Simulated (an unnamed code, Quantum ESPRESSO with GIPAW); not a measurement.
**K2CaC2O6 (Butschliite): from the crystal structure to its NMR spectrum**

The task is to compute the NMR parameters of K2CaC2O6 (Butschliite) site by site.

Method: DFT, PBEsol, plane-wave PAW (pslibrary 1.0.0 recipes), scalar-relativistic, GIPAW; a patched development version of the program, in Quantum ESPRESSO with GIPAW 8.0dev (patched build).

## Step 1: The structure

The structure is trigonal, space group R-3m (No. 166). Conventional cell: a = 5.382 Å, b = 5.382 Å, c = 18.156 Å, α = 90.00°, β = 90.00°, γ = 120.00°. Ca has 6 O at 2.31 Å nearest. Nearest to K lie 9 O at 2.82 to 2.98 Å. O has 1 C at 1.30 Å and 1 Ca at 2.31 Å and 3 K at 2.82 to 2.98 Å nearest. C has 3 O at 1.30 Å nearest. Farther neighbours and most contacts between anions are not listed.

The cell is an entry of the Crystallography Open Database; it need not be the form that is stable at ambient conditions.

This structure had its atoms relaxed beforehand (DFT, PBEsol, plane-wave PAW (pslibrary 1.0.0 recipes), Quantum ESPRESSO with GIPAW), starting from the database entry, since shieldings follow bond lengths closely.

## Step 2: Ground state

GIPAW is a response on top of the ground state, so the wavefunctions come first. Their errors pass straight into the induced current, hence the tight threshold. No empty states are asked for: the response is solved without them. The mesh has a spacing of 0.35 Å⁻¹ at most. The PAW files were made with ld1.x from the pslibrary 1.0.0 recipes, with GIPAW reconstruction switched on.

run_scf.py reads:

```python
from ase import Atoms
from ase.calculators.espresso import Espresso, EspressoProfile

atoms = Atoms(
    ['Ca', 'K', 'K', 'O', 'O', 'O', 'O', 'O', 'O', 'C', 'C'],
    cell=[
        [2.69110000, 1.55370731, 6.05200000],
        [-2.69110000, 1.55370731, 6.05200000],
        [0.00000000, -3.10741462, 6.05200000],
    ],
    scaled_positions=[
        [-0.00000000, -0.00000000, 0.00000000],
        [0.79071468, 0.79071468, 0.79071468],
        [0.20928532, 0.20928532, 0.20928532],
        [0.27336219, 0.27336219, 0.69041835],
        [0.69041835, 0.27336219, 0.27336219],
        [0.27336219, 0.69041835, 0.27336219],
        [0.30958165, 0.72663781, 0.72663781],
        [0.72663781, 0.72663781, 0.30958165],
        [0.72663781, 0.30958165, 0.72663781],
        [0.41190153, 0.41190153, 0.41190153],
        [0.58809847, 0.58809847, 0.58809847],
    ],
    pbc=True,
)
atoms.calc = Espresso(
    profile=EspressoProfile(command='mpirun -np 4 pw.x -nk 4', pseudo_dir='./'),
    pseudopotentials={
        'Ca': 'Ca.pbesol-spn-kjpaw_psl.1.0.0-gipaw.UPF',
        'K': 'K.pbesol-spn-kjpaw_psl.1.0.0-gipaw.UPF',
        'O': 'O.pbesol-n-kjpaw_psl.1.0.0-gipaw.UPF',
        'C': 'C.pbesol-n-kjpaw_psl.1.0.0-gipaw.UPF',
    },
    input_data={
        'control': {'calculation': 'scf', 'prefix': 'x', 'outdir': './tmp/'},
        'system': {'ecutwfc': 55, 'ecutrho': 330, 'nbnd': 36},
        'electrons': {'conv_thr': 1.0e-10, 'mixing_beta': 0.7, 'electron_maxstep': 100},
    },
    kpts=(4, 4, 4),
    koffset=(0, 0, 0),
)
print('energy', atoms.get_potential_energy(), 'eV')
```

ASE writes espresso.pwi from it and starts pw.x, whose log goes to espresso.pwo.

espresso.pwi reads:

```
&CONTROL
   calculation      = 'scf'
   outdir           = './tmp/'
   prefix           = 'x'
   pseudo_dir       = './'
/
&SYSTEM
   nbnd             = 36
   ecutwfc          = 55
   ecutrho          = 330
   ntyp             = 4
   nat              = 11
   ibrav            = 0
/
&ELECTRONS
   electron_maxstep = 100
   conv_thr         = 1e-10
   mixing_beta      = 0.7
/
&IONS
/
&CELL
/
&FCP
/
&RISM
/
ATOMIC_SPECIES
Ca 40.078 Ca.pbesol-spn-kjpaw_psl.1.0.0-gipaw.UPF
K 39.0983 K.pbesol-spn-kjpaw_psl.1.0.0-gipaw.UPF
O 15.999 O.pbesol-n-kjpaw_psl.1.0.0-gipaw.UPF
C 12.011 C.pbesol-n-kjpaw_psl.1.0.0-gipaw.UPF

K_POINTS automatic
4 4 4  0 0 0

CELL_PARAMETERS angstrom
2.69110000000000 1.55370731000000 6.05200000000000
-2.69110000000000 1.55370731000000 6.05200000000000
0.00000000000000 -3.10741462000000 6.05200000000000

ATOMIC_POSITIONS angstrom
Ca 0.0000000000 0.0000000000 0.0000000000  
K 0.0000000000 -0.0000000000 14.3562157301  
K -0.0000000000 0.0000000000 3.7997842699  
O 0.0000000000 -1.2959664089 7.4871878020  
O 1.1223398322 0.6479832045 7.4871878020  
O -1.1223398322 0.6479832045 7.4871878020  
O -1.1223398322 -0.6479832045 10.6688121980  
O 0.0000000000 1.2959664089 10.6688121980  
O 1.1223398322 -0.6479832045 10.6688121980  
C 0.0000000000 0.0000000000 7.4784841787  
C 0.0000000000 -0.0000000000 10.6775158213
```

Started as:

```bash
python run_scf.py
```

Output:

```text
Warning: card &CELL ignored
Warning: card &FCP ignored
Warning: card &RISM ignored

     using ibrav=0 with symmetry is DISCOURAGED, use correct ibrav instead

     bravais-lattice index     =            0
     lattice parameter (alat)  =      12.8561  a.u.
     unit-cell volume          =    1024.5799 (a.u.)^3
     number of atoms/cell      =           11
     number of atomic types    =            4
     number of electrons       =        72.00
     number of Kohn-Sham states=           36
     kinetic-energy cutoff     =      55.0000  Ry
     charge density cutoff     =     330.0000  Ry
     scf convergence threshold =      1.0E-10
     mixing beta               =       0.7000
     number of iterations used =            8  plain     mixing
     Exchange-correlation= SLA-PW-PSX-PSC
                           (   1   4  10   8   0   0   0)
[...]
Ca               10.00    40.07800     Ca( 1.00)
     K                 9.00    39.09830     K ( 1.00)
     O                 6.00    15.99900     O ( 1.00)
     C                 4.00    12.01100     C ( 1.00)

     12 Sym. Ops., with inversion, found
[...]
number of k points=    13
[...]
Dense  grid:   103729 G-vectors     FFT dimensions: (  75,  75,  75)

     Smooth grid:    56441 G-vectors     FFT dimensions: (  64,  64,  64)

     Check: negative core charge=   -0.000006

     Initial potential from superposition of free atoms

     starting charge      71.9582, renormalised to      72.0000
     Starting wfcs are   56 randomized atomic wfcs

     Self-consistent Calculation

     iteration #  1     ecut=    55.00 Ry     beta= 0.70
     Davidson diagonalization with overlap
     ethr =  1.00E-02,  avg # of iterations =  2.0

     total energy              =    -637.06065618 Ry
     estimated scf accuracy    <       2.25352469 Ry

     iteration #  2     ecut=    55.00 Ry     beta= 0.70
     Davidson diagonalization with overlap
     ethr =  3.13E-03,  avg # of iterations =  6.7

     total energy              =    -638.20868007 Ry
     estimated scf accuracy    <       2.17513423 Ry

     iteration #  3     ecut=    55.00 Ry     beta= 0.70
     Davidson diagonalization with overlap
     ethr =  3.02E-03,  avg # of iterations =  2.0

     total energy              =    -637.97276195 Ry
     estimated scf accuracy    <       0.54620447 Ry

[...]
total energy              =    -638.53497219 Ry
[...]
iteration # 45     ecut=    55.00 Ry     beta= 0.70
     Davidson diagonalization with overlap
     ethr =  5.40E-13,  avg # of iterations =  1.9

     total energy              =    -638.53497219 Ry
     estimated scf accuracy    <          6.1E-10 Ry

     iteration # 46     ecut=    55.00 Ry     beta= 0.70
     Davidson diagonalization with overlap
     ethr =  5.40E-13,  avg # of iterations =  5.4

     End of self-consistent calculation
     [one-electron energies left out]

!    total energy              =    -638.53497219 Ry
     total all-electron energy =     -4817.124271 Ry
     estimated scf accuracy    <          3.2E-12 Ry

     The total energy is the sum of the following terms:
     one-electron contribution =    -152.16913393 Ry
     hartree contribution      =     112.47098292 Ry
     xc contribution           =     -88.01145876 Ry
     ewald contribution        =    -277.79578602 Ry
     one-center paw contrib.   =    -233.02957640 Ry

     convergence has been achieved in  46 iterations
[...]
JOB DONE.
```

It took 2.6 min on 4 MPI ranks of Arm Neoverse V2, shared host; peak memory 0.93 GiB; 10 min of CPU time.

It converged in 46 cycles to an estimated accuracy of 3e-12 Ry, on 13 irreducible k-points.

## Step 3: Magnetic response

A uniform field breaks periodicity, so gipaw.x applies it as a wave of small q and takes the limit. It solves for the first-order states, builds the induced current and gets the field at each nucleus by Biot–Savart; the PAW spheres add what the smooth waves miss near the nuclei. pawproj makes the reconstruction use the PAW data sets' own projectors.

nmr.in reads:

```
&inputgipaw
  job = 'nmr'
  prefix = 'x'
  tmp_dir = './tmp/'
  restart_mode = 'from_scratch'
  verbosity = 'low'
  q_gipaw = 0.01
  spline_ps = .true.
  conv_threshold = 1.0d-11
  use_nmr_macroscopic_shape = .false.
  pawproj(1) = .true.
  pawproj(2) = .true.
  pawproj(3) = .true.
  pawproj(4) = .true.
/
```

Started as:

```bash
mpirun -np 4 gipaw.x -in nmr.in > nmr.out
```

Output:

```text
[banner, memory and clock lines left out]
[a note of our patched build left out]

     Parallelizing q-star over 1 images

     IMPORTANT: XC functional enforced from input :
     Exchange-correlation= PBESOL
                           (   1   4  10   8   0   0   0)
     Any further DFT definition will be discarded
     Please, verify this is what you really want

     Check: negative core charge=   -0.000006
[...]
projs nearly linearly dependent: l=0  n1,n2= 1, 2  s=  0.99168239
[...]
projs nearly linearly dependent: l=0  n1,n2= 1, 2  s=  0.99583929
[...]
WARNING: some symmetry operations do not permute x, y and z, so the susceptibility and the shape term are
     wrong: all shieldings move alike (in wurtzite BN nosym gave 13 and 6 ppm more at 3 and 6 points an axis).
     Run pw.x with nosym, and raise the mesh until the susceptibility stays

     alpha_pv=     76.1753 eV

     spline_ps is .false., expect some extrapolation errors

     q-space interpolation up to    66.00 Rydberg

     GIPAW job: nmr
     NMR macroscopic correction: no
[...]
Computing the magnetic susceptibility     isolve=0    ethr=  0.1000E-10
     Starting from scratch
     k-point #    1 of    13      pool #  1    cpu time:       1.5
[...]
End of magnetic susceptibility calculation

     f-sum rule (1st term):
           -70.7398          0.0000         -0.0000
            -0.0000        -70.7398          0.0000
            -0.0000         -0.0000        -70.7560

     f-sum rule (2nd term):
            -1.4947         -0.0000         -0.0000
             0.0000         -1.4947          0.0000
             0.0000          0.0000         -1.4766

     f-sum rule (should be   -72.2286):
           -72.2345          0.0000         -0.0000
            -0.0000        -72.2345          0.0000
            -0.0000         -0.0000        -72.2326

[... susceptibilities left out ...]
     Contributions to the NMR chemical shifts: -------------------------------

     Macroscopic shape contribution in ppm:                    0.00
             0.0000          0.0000          0.0000
             0.0000          0.0000          0.0000
             0.0000          0.0000          0.0000

     Core contribution in ppm:

     Atom  1  Ca  pos: (  0.000000  0.000000  0.000000)  core sigma:        1264.01
     Atom  2  K   pos: (  0.000000 -0.000000  2.110233)  core sigma:        1192.38
     Atom  3  K   pos: ( -0.000000  0.000000  0.558534)  core sigma:        1192.38
     Atom  4  O   pos: (  0.000000 -0.190495  1.100549)  core sigma:         270.50
     Atom  5  O   pos: (  0.164974  0.095248  1.100549)  core sigma:         270.50
     Atom  6  O   pos: ( -0.164974  0.095248  1.100549)  core sigma:         270.50
     Atom  7  O   pos: ( -0.164974 -0.095248  1.568219)  core sigma:         270.50
     Atom  8  O   pos: (  0.000000  0.190495  1.568219)  core sigma:         270.50
     Atom  9  O   pos: (  0.164974 -0.095248  1.568219)  core sigma:         270.50
     Atom 10  C   pos: (  0.000000  0.000000  1.099269)  core sigma:         199.99
     Atom 11  C   pos: (  0.000000 -0.000000  1.569498)  core sigma:         199.99

     Bare contribution in ppm:

     Atom  1  Ca  pos: (  0.000000  0.000000  0.000000)  bare sigma:         101.75
[...]
Atom  2  K   pos: (  0.000000 -0.000000  2.110233)  bare sigma:         118.68
[...]
Atom  3  K   pos: ( -0.000000  0.000000  0.558534)  bare sigma:         118.68
[...]
Atom  4  O   pos: (  0.000000 -0.190495  1.100549)  bare sigma:           7.26
[...]
Atom  5  O   pos: (  0.164974  0.095248  1.100549)  bare sigma:           7.26
[...]
Atom  6  O   pos: ( -0.164974  0.095248  1.100549)  bare sigma:           7.26
[...]
Atom  7  O   pos: ( -0.164974 -0.095248  1.568219)  bare sigma:           7.26
[...]
Atom  8  O   pos: (  0.000000  0.190495  1.568219)  bare sigma:           7.26
[...]
Atom  9  O   pos: (  0.164974 -0.095248  1.568219)  bare sigma:           7.26
[...]
Atom 10  C   pos: (  0.000000  0.000000  1.099269)  bare sigma:         -83.46
[...]
Atom 11  C   pos: (  0.000000 -0.000000  1.569498)  bare sigma:         -83.46
[...]
Diamagnetic contribution in ppm:

     Atom  1  Ca  pos: (  0.000000  0.000000  0.000000)  dia sigma:          -3.44
[...]
Atom  2  K   pos: (  0.000000 -0.000000  2.110233)  dia sigma:          -3.52
[...]
Atom  3  K   pos: ( -0.000000  0.000000  0.558534)  dia sigma:          -3.52
[...]
Atom  4  O   pos: (  0.000000 -0.190495  1.100549)  dia sigma:          17.81
[...]
Atom  5  O   pos: (  0.164974  0.095248  1.100549)  dia sigma:          17.81
[...]
Atom  6  O   pos: ( -0.164974  0.095248  1.100549)  dia sigma:          17.81
[...]
Atom  7  O   pos: ( -0.164974 -0.095248  1.568219)  dia sigma:          17.81
[...]
Atom  8  O   pos: (  0.000000  0.190495  1.568219)  dia sigma:          17.81
[...]
Atom  9  O   pos: (  0.164974 -0.095248  1.568219)  dia sigma:          17.81
[...]
Atom 10  C   pos: (  0.000000  0.000000  1.099269)  dia sigma:           4.31
[...]
Atom 11  C   pos: (  0.000000 -0.000000  1.569498)  dia sigma:           4.31
[...]
Paramagnetic contribution in ppm:

     Atom  1  Ca  pos: (  0.000000  0.000000  0.000000)  para sigma:        -542.58
[...]
Atom  2  K   pos: (  0.000000 -0.000000  2.110233)  para sigma:        -234.43
[...]
Atom  3  K   pos: ( -0.000000  0.000000  0.558534)  para sigma:        -234.43
[...]
Atom  4  O   pos: (  0.000000 -0.190495  1.100549)  para sigma:         -38.85
[...]
Atom  5  O   pos: (  0.164974  0.095248  1.100549)  para sigma:         -38.85
[...]
Atom  6  O   pos: ( -0.164974  0.095248  1.100549)  para sigma:         -38.85
[...]
Atom  7  O   pos: ( -0.164974 -0.095248  1.568219)  para sigma:         -38.85
[...]
Atom  8  O   pos: (  0.000000  0.190495  1.568219)  para sigma:         -38.85
[...]
Atom  9  O   pos: (  0.164974 -0.095248  1.568219)  para sigma:         -38.85
[...]
Atom 10  C   pos: (  0.000000  0.000000  1.099269)  para sigma:         -96.17
[...]
Atom 11  C   pos: (  0.000000 -0.000000  1.569498)  para sigma:         -96.17
[...]
Paramagnetic US occ-occ contribution in ppm:

     Atom  1  Ca  pos: (  0.000000  0.000000  0.000000)  para_oo sigma:          -2.35
[...]
Atom  2  K   pos: (  0.000000 -0.000000  2.110233)  para_oo sigma:          -0.30
[...]
Atom  3  K   pos: ( -0.000000  0.000000  0.558534)  para_oo sigma:          -0.30
[...]
Atom  4  O   pos: (  0.000000 -0.190495  1.100549)  para_oo sigma:          -1.61
[...]
Atom  5  O   pos: (  0.164974  0.095248  1.100549)  para_oo sigma:          -1.61
[...]
Atom  6  O   pos: ( -0.164974  0.095248  1.100549)  para_oo sigma:          -1.61
[...]
Atom  7  O   pos: ( -0.164974 -0.095248  1.568219)  para_oo sigma:          -1.61
[...]
Atom  8  O   pos: (  0.000000  0.190495  1.568219)  para_oo sigma:          -1.61
[...]
Atom  9  O   pos: (  0.164974 -0.095248  1.568219)  para_oo sigma:          -1.61
[...]
Atom 10  C   pos: (  0.000000  0.000000  1.099269)  para_oo sigma:          -0.59
[...]
Atom 11  C   pos: (  0.000000 -0.000000  1.569498)  para_oo sigma:          -0.59
[...]
Paramagnetic US L_R Q_R contribution in ppm:

     Atom  1  Ca  pos: (  0.000000  0.000000  0.000000)  para_lq sigma:         270.55
[...]
Atom  2  K   pos: (  0.000000 -0.000000  2.110233)  para_lq sigma:         106.27
[...]
Atom  3  K   pos: ( -0.000000  0.000000  0.558534)  para_lq sigma:         106.27
[...]
Atom  4  O   pos: (  0.000000 -0.190495  1.100549)  para_lq sigma:        -216.64
[...]
Atom  5  O   pos: (  0.164974  0.095248  1.100549)  para_lq sigma:        -216.64
[...]
Atom  6  O   pos: ( -0.164974  0.095248  1.100549)  para_lq sigma:        -216.64
[...]
Atom  7  O   pos: ( -0.164974 -0.095248  1.568219)  para_lq sigma:        -216.64
[...]
Atom  8  O   pos: (  0.000000  0.190495  1.568219)  para_lq sigma:        -216.64
[...]
Atom  9  O   pos: (  0.164974 -0.095248  1.568219)  para_lq sigma:        -216.64
[...]
Atom 10  C   pos: (  0.000000  0.000000  1.099269)  para_lq sigma:         -28.74
[...]
Atom 11  C   pos: (  0.000000 -0.000000  1.569498)  para_lq sigma:         -28.74
[...]
Total NMR chemical shifts in ppm: ---------------------------------------
     (adopting the Simpson convention for anisotropy and asymmetry)-----------

     Atom  1  Ca  pos: (  0.000000  0.000000  0.000000)  Total sigma:        1087.95
          1093.7652         -0.0000         -0.0000
             0.0000       1093.7652         -0.0000
             0.0000         -0.0000       1076.3199

     Ca      1    anisotropy:    -17.45    eta:    0.0000
[...]
Atom  2  K   pos: (  0.000000 -0.000000  2.110233)  Total sigma:        1179.09
          1175.8867          0.0000          0.0000
            -0.0000       1175.8867         -0.0000
             0.0000         -0.0000       1185.4875

     K       2    anisotropy:      9.60    eta:    0.0000
[...]
Atom  3  K   pos: ( -0.000000  0.000000  0.558534)  Total sigma:        1179.09
[... its tensor is left out ...]
     Atom  4  O   pos: (  0.000000 -0.190495  1.100549)  Total sigma:          38.47
           -70.9525          0.0000          0.0000
            -0.0000         40.9490         29.4717
            -0.0000         13.7628        145.4067

     O       4    anisotropy:    166.85    eta:    0.9674
[...]
Atom  5  O   pos: (  0.164974  0.095248  1.100549)  Total sigma:          38.47
[... its tensor is left out ...]
     Atom  6  O   pos: ( -0.164974  0.095248  1.100549)  Total sigma:          38.47
[... its tensor is left out ...]
     Atom  7  O   pos: ( -0.164974 -0.095248  1.568219)  Total sigma:          38.47
[... its tensor is left out ...]
     Atom  8  O   pos: (  0.000000  0.190495  1.568219)  Total sigma:          38.47
[... its tensor is left out ...]
     Atom  9  O   pos: (  0.164974 -0.095248  1.568219)  Total sigma:          38.47
[... its tensor is left out ...]
     Atom 10  C   pos: (  0.000000  0.000000  1.099269)  Total sigma:          -4.67
           -25.6245          0.0000          0.0000
            -0.0000        -25.6245         -0.0000
            -0.0000         -0.0000         37.2449

     C      10    anisotropy:     62.87    eta:    0.0000
[...]
Atom 11  C   pos: (  0.000000 -0.000000  1.569498)  Total sigma:          -4.67
[... its tensor is left out ...]
```

It took 11 min on 4 MPI ranks; peak memory 0.64 GiB.

The f-sum rule is met to 0.0059 of 72.2 (0.008 %). Converged shieldings require that this miss be small, but a small miss does not prove them. gipaw.x warns that with these symmetry operations the susceptibility and the shape term are unreliable; the other terms are not touched.

From the symmetric part of each tensor, with principal values σ11 ≤ σ22 ≤ σ33: σ_iso is their mean, the span is σ33 − σ11 and the skew 3(σ_iso − σ22)/span. (gipaw.x prints an anisotropy in another convention.)

```tsv
site	atom no.	atoms in cell	σ_iso (ppm)	span (ppm)	skew
Ca	1	1	1088	17	-1.00
K	2	2	1179.1	9.6	1.00
O	4	6	38.5	220.7	0.02
C	10	2	-4.7	62.9	1.00
```

The macroscopic shape term is switched off. For a spherical sample the valence susceptibility of this run would add about 8 ppm to every site, a rough estimate, since the susceptibility converges slowly and lacks part of the PAW terms, above all in hexagonal and trigonal cells. Differences within the crystal don't depend on it, but shieldings of different compounds can't be compared to better than a few ppm without it.

An axis of order three or more runs through Ca, K and C, so two principal values coincide and the skew is ±1. In this run the largest span is that of O (site symmetry m), with principal values -71.0, 36.7 and 149.7 ppm.

How the isotropic values are made up (ppm). The core part is that of the free atom's core; bare is the current of the smooth valence states; the last two are what the PAW spheres add to the diamagnetic and the paramagnetic current:

```tsv
site	core	bare	reconstruction, dia	reconstruction, para
Ca	1264.0	101.8	-3.4	-274.4
K	1192.4	118.7	-3.5	-128.5
O	270.5	7.3	17.8	-257.1
C	200.0	-83.5	4.3	-125.5
```

(Part 1 of 2 ends here.)

[Banner, clock, file and message-heading lines were taken out of the pw.x and gipaw.x logs.]

[Logs are printed without paths, hosts, clocks, repeated set-up lines and the standing remarks that a program may print on its own settings, such as how far it seeks lower states.]

[Hosts, paths, dates, database ids (printed as entryN), source tags and the programs' standing remarks are cut or masked in the printed files.]

[Where no reference line passes its bar on scatter, no shift is given, so a measured shift of this compound may stand uncompared.]
